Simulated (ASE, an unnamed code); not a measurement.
# Molecular dynamics of I4_1/a (COD entry) ReH4NO4, size series (40 atoms)

Aim: follow I4_1/a (COD entry) ReH4NO4, size series (40 atoms) for a short time with forces from DFT, then look at structure and electrons in the last frame.

Calculated with the unnamed code; Kohn-Sham DFT, PBE, PAW (set soft_2), plane waves.

## (1) The starting structure

The cell holds 40 atoms: 4 Re, 16 H, 4 N and 16 O. Its edges and angles: a = 6.001 Å, b = 6.001 Å, c = 12.399 Å, α = 90.0°, β = 90.0°, γ = 90.0°. It derives from ReH4NO4 (I4_1/a, COD entry), repeated 1×1×1. I4_1/a (COD entry) ReH4NO4 (cell 6.001, 6.001, 12.4, 90, 90, 90), 1 x 1 x 1 conventional cells; every coordinate displaced by a Gaussian of 0.05 Å; bonds to H set to neutron lengths (C-H 1.089, N-H 1.015, O-H 0.983, B-H 1.19 Å) where the listed ones are shorter.

As a file:

```
Re H N O
1.0
     6.00090    0.00000    0.00000
     0.00000    6.00090    0.00000
     0.00000    0.00000   12.39890
Re H N O
4 16 4 16
Direct
  0.50542 0.99135 0.24782
  0.99396 0.49899 0.74592
  0.99357 0.99919 0.49934
  0.50293 0.50882 0.00054
  0.96028 0.35517 0.30549
  0.53867 0.14539 0.79162
  0.62087 0.46603 0.54763
  0.87642 0.04090 0.05648
  0.04166 0.14046 0.94658
  0.45740 0.37389 0.45295
  0.36273 0.03781 0.70575
  0.13858 0.46388 0.20759
  0.45756 0.86677 0.79246
  0.04181 0.61826 0.30354
  0.14162 0.94181 0.04878
  0.36644 0.55488 0.54861
  0.55287 0.63862 0.45528
  0.96099 0.87609 0.94180
  0.87281 0.54869 0.20082
  0.63342 0.95804 0.70866
  0.99731 0.49113 0.24348
  0.50757 0.97816 0.74481
  0.48415 0.50654 0.50697
  0.99258 0.01075 0.99768
  0.70531 0.11532 0.17095
  0.80634 0.36643 0.66525
  0.87686 0.19823 0.42321
  0.62534 0.28701 0.92262
  0.28305 0.37468 0.08317
  0.20438 0.12148 0.57202
  0.12336 0.31464 0.83761
  0.36808 0.22022 0.32762
  0.20464 0.62233 0.67384
  0.29218 0.88363 0.17123
  0.36712 0.70488 0.92311
  0.14057 0.80332 0.41987
  0.80289 0.88441 0.57868
  0.69578 0.64963 0.07936
  0.63955 0.81120 0.33202
  0.87947 0.71255 0.83514
```

What the set-up can't give: No spin–orbit coupling is included, so levels derived from the heavy atoms are approximate.

## (2) Single point at the start

The forces at the start show how far the geometry lies from a minimum of this functional.

input.yaml

```yaml
crystal:
  lattice:
    - [6.0009, 0.0, 0.0]
    - [0.0, 6.0009, 0.0]
    - [0.0, 0.0, 12.3989]
  atoms:
    - { symbol: Re, position: [0.50542, 0.99135, 0.24782] }
    - { symbol: Re, position: [0.99396, 0.49899, 0.74592] }
    - { symbol: Re, position: [0.99357, 0.99919, 0.49934] }
    - { symbol: Re, position: [0.50293, 0.50882, 0.00054] }
    [... 30 atom lines left out ...]
    - { symbol: O, position: [0.36712, 0.70488, 0.92311] }
    - { symbol: O, position: [0.14057, 0.80332, 0.41987] }
    - { symbol: O, position: [0.80289, 0.88441, 0.57868] }
    - { symbol: O, position: [0.69578, 0.64963, 0.07936] }
    - { symbol: O, position: [0.63955, 0.8112, 0.33202] }
    - { symbol: O, position: [0.87947, 0.71255, 0.83514] }
kpoints:
  mp_grid: { grid: [1, 1, 1] }
hamiltonian:
  xc: pbe
scf:
  occupations: { method: fermi_dirac, width: 0.025 }
output:
  forces: true
```

Run with:

```sh
$ dft run input.yaml --threads 4 --pin off --max-ram 8192MiB --backend cpu --events-out ev --progress --plain --runs-dir out
```

Numbers of over 12 decimals in the logs are rounded to 6 here.

What it wrote:

```text
Engine: dft, aarch64-unknown-linux-gnu
Pseudopotentials: kind: paw
Pseudopotential: Re, paw, valence charge 15, recommended cutoff 420 eV (normal), Re.paw
Pseudopotential: H, paw, valence charge 1, recommended cutoff 420 eV (normal), H.paw
Pseudopotential: N, paw, valence charge 5, recommended cutoff 420 eV (normal), N.paw
Pseudopotential: O, paw, valence charge 6, recommended cutoff 420 eV (normal), O.paw
[... 5 lines on functional and potentials left out ...]
Crystal: 40 atoms, lattice volume = 446.494 Å³
Basis set: ecut = 420 eV, 8661 PW (Γ), exchange–correlation on 90×90×180 points (8 copies of the dense FFT grid, shifted against one another)
Bands: 136, of which v1, the nominal top of the filled ones, is band 96 counted from 1 (95 counted from 0)
Symmetry: 1 space group operations
Space group: P1 (ITA 1), of the structure as read, at distance tolerance 7.6e-5 Å
k-points: 1
[... 9 lines on functional and potentials left out ...]
Initial density: superposition of atomic densities (neutral atoms: chi_scale 0, normalization atom), corrected by the library's trained network
Initial wavefunctions: pseudopotential atomic-orbital guess
Functional: x = pbe(κ = 0.804, μ = 0.219515), c = pbe(β = 0.066725)
SCF iter   1: F=—  HF=-54341.912082 eV  |F-HF|=—  |Δ(HF+E_count)|=         —  Δρ=4.58e-3  dr2=1.57e-1  ethr=1.77e-3  ⟨swp⟩=7.0  Hψ=520  notcnv=0  defer=23
preconditioner: auto → Resta (q_TF=auto, 2.370 Å⁻¹)  ε∞=3.5  [insulator: Δε(μ)=3.557 eV  Ē_g=13.994 eV  σ=0.025 eV  W_gap=1.00  n_scr=100 (ndim 8)  ℏωp=22.2 eV  f_vac=0.167  D(μ)=0.00/eV (n_scr^D=0)  ε∞_Penn≈3.5]
SCF iter   2: F=—  HF=-54341.878456 eV  |F-HF|=—  |Δ(HF+E_count)|=   3.36e-2  Δρ=3.22e-3  dr2=5.26e-2  ethr=8.19e-5  ⟨swp⟩=3.0  Hψ=226  notcnv=0  defer=32
SCF iter   3: F=—  HF=-54341.869570 eV  |F-HF|=—  |Δ(HF+E_count)|=   8.89e-3  Δρ=1.94e-3  dr2=2.72e-2  ethr=2.74e-5  ⟨swp⟩=2.0  Hψ=186  notcnv=0  defer=7
automatic band count: iteration 3 solves 111 bands in place of 136: the levels show a gap, and the empty bands left out lie too high to hold charge; the band table lists the bands solved (type scf.n_extra_bands for more)
SCF iter   4: F=—  HF=-54341.863636 eV  |F-HF|=—  |Δ(HF+E_count)|=   5.93e-3  Δρ=8.62e-4  dr2=3.99e-3  ethr=1.42e-5  ⟨swp⟩=2.0  Hψ=172  notcnv=0  defer=7
SCF iter   5: F=—  HF=-54341.863262 eV  |F-HF|=—  |Δ(HF+E_count)|=   3.74e-4  Δρ=4.95e-4  dr2=1.16e-3  ethr=2.08e-6  ⟨swp⟩=2.0  Hψ=189  notcnv=0  defer=7
SCF iter   6: F=—  HF=-54341.863205 eV  |F-HF|=—  |Δ(HF+E_count)|=   5.70e-5  Δρ=1.74e-4  dr2=1.34e-4  ethr=6.02e-7  ⟨swp⟩=2.0  Hψ=165  notcnv=0  defer=7
SCF iter   7: F=—  HF=-54341.863248 eV  |F-HF|=—  |Δ(HF+E_count)|=   4.29e-5  Δρ=1.25e-4  dr2=7.56e-5  ethr=6.98e-8  ⟨swp⟩=2.0  Hψ=180  notcnv=0  defer=7
SCF iter   8: F=—  HF=-54341.863694 eV  |F-HF|=—  |Δ(HF+E_count)|=   4.46e-4  Δρ=2.64e-5  dr2=3.21e-6  ethr=3.94e-8  ⟨swp⟩=2.0  Hψ=152  notcnv=0  defer=7
SCF iter   9: F=—  HF=-54341.863696 eV  |F-HF|=—  |Δ(HF+E_count)|=   1.86e-6  Δρ=1.94e-5  dr2=1.78e-6  ethr=1.67e-9  ⟨swp⟩=2.0  Hψ=177  notcnv=0  defer=7
SCF iter  10: F=—  HF=-54341.863697 eV  |F-HF|=—  |Δ(HF+E_count)|=   3.25e-7  Δρ=7.92e-6  dr2=2.72e-7  ethr=9.29e-10  ⟨swp⟩=2.0  Hψ=166  notcnv=0  defer=7
SCF iter  11: F=—  HF=-54341.863697 eV  |F-HF|=—  |Δ(HF+E_count)|=   1.44e-7  Δρ=4.54e-6  dr2=1.02e-7  ethr=5.21e-11  ⟨swp⟩=4.0  Hψ=364  notcnv=0
SCF iter  12: F=-54341.863697 eV  HF=-54341.863697 eV  |F-HF|=3.48e-9  |Δ(HF+E_count)|=   1.03e-8  Δρ=1.80e-6  dr2=1.40e-8  ethr=5.21e-11  ⟨swp⟩=4.0  Hψ=339  notcnv=0
SCF 1 converged in 12 iterations: F = -54341.863697 eV  dr2 = 1.40e-8
  greatest PAW one-centre occupation: 1.000 electrons in one spin orbital (limit 2), on the Re atom at site 2 (counted from 0), in its partial waves of l = 0
SCF converged after 12 iterations
Free energy (F): -54341.863697 eV
Harris-Foulkes:  -54341.863697 eV  (|F-HF|=3.48e-9)
Internal energy: -54341.863697 eV  (E = F + TS)
E sigma→0 (E₀):  -54341.863697 eV
Fermi energy:    3.727766 eV
--- Per-component energies (eV) ---
  E_band       = -2339.192080
  E_kinetic    = 5682.037760
  E_local      = -17997.955585  (includes V_loc(G=0)·N_el)
  E_nonlocal   = 1162.748691
  E_hartree    = 6612.097734
  E_xc         = -3159.944712
  E_vxc        = -3182.669854  (∫ρ·V_xc dr)
  E_paw        = -37678.180319  (= ΣΔE_a)
  E_vpaw       = -1227.565567  (= ΣTr[D̂ρ^β])
  E_aug_tail   = 0.018812  (compensation charges beyond the density's cutoff)
  E_ewald      = -8962.686076
  E_smearing   = -0.000000  (= −TS)
  E_closure    = -0.000000  (closes the sum)
  Σ components = -54341.863697   (vs F -54341.863697, Δ=0.00e0)
--- Forces (eV/Å), atoms counted from 1 ---
  atom   1  Re    -3.33499473     5.26627476     2.67979883
  atom   2  Re     1.02295409     2.07152421     5.39222155
  atom   3  Re     5.60928100    -1.18280684    -2.26627992
  atom   4  Re    -2.62573535    -3.68753784     1.13030303
  atom   5  H      0.14117488     1.52263440    -2.31437791
  atom   6  H     -0.13575544    -2.95042251    -0.46985554
  atom   7  H      0.93695190    -0.62244418     1.54330965
  atom   8  H     -0.56392341     0.29084061    -0.42460812
  atom   9  H     -0.18892383     0.02963552     0.88127934
  atom  10  H     -0.64357240     0.28046218     0.21165477
  atom  11  H      1.09821104    -0.79546187    -0.85897311
  atom  12  H      2.02196818    -0.88553543    -1.93828725
  atom  13  H     -0.83351689    -3.33515504     3.12239129
  atom  14  H     -0.52504399    -0.71467653    -1.28053219
[...]
atom  39  O      0.52308448    -1.76360214     1.12894929
  atom  40  O      0.41830221    -1.95630275    -2.36112190
  max |Σ_I F_I| component: 4.34e-6 eV/Å
```

It took 2 s on 4 threads of Arm Neoverse V1, shared host; peak memory 0.55 GiB.

The run gave:

| Property | Result |
| --- | --- |
| free energy | -54341.8637 eV |
| free energy per atom | -1358.5466 eV/atom |
| SCF cycles | 12 |
| r.m.s. force component | 2.475 eV/Å |
| longest force | 12.1 eV/Å |
| Fermi energy | 3.728 eV |

The r.m.s. force component of 2.5 eV/Å sets the starting point.

Length of the force by element:

```tsv
element	coordination	atoms	mean length of the force (eV/Å)	spread	least	most
H	all	16	2.77	2.06	0.733	8.82
N	all	4	8.15	2.72	4.49	12.1
O	all	16	2.20	1.40	0.376	4.96
Re	all	4	5.87	0.770	4.67	6.79
```

(Continued in part 2 of 3.)

[Logs are printed without paths, hosts, clocks, repeated set-up lines and the standing remarks that a program may print on its own settings, such as how far it seeks lower states.]

[Hosts, paths, dates, database ids (printed as entryN), source tags and the programs' standing remarks are cut or masked in the printed files.]
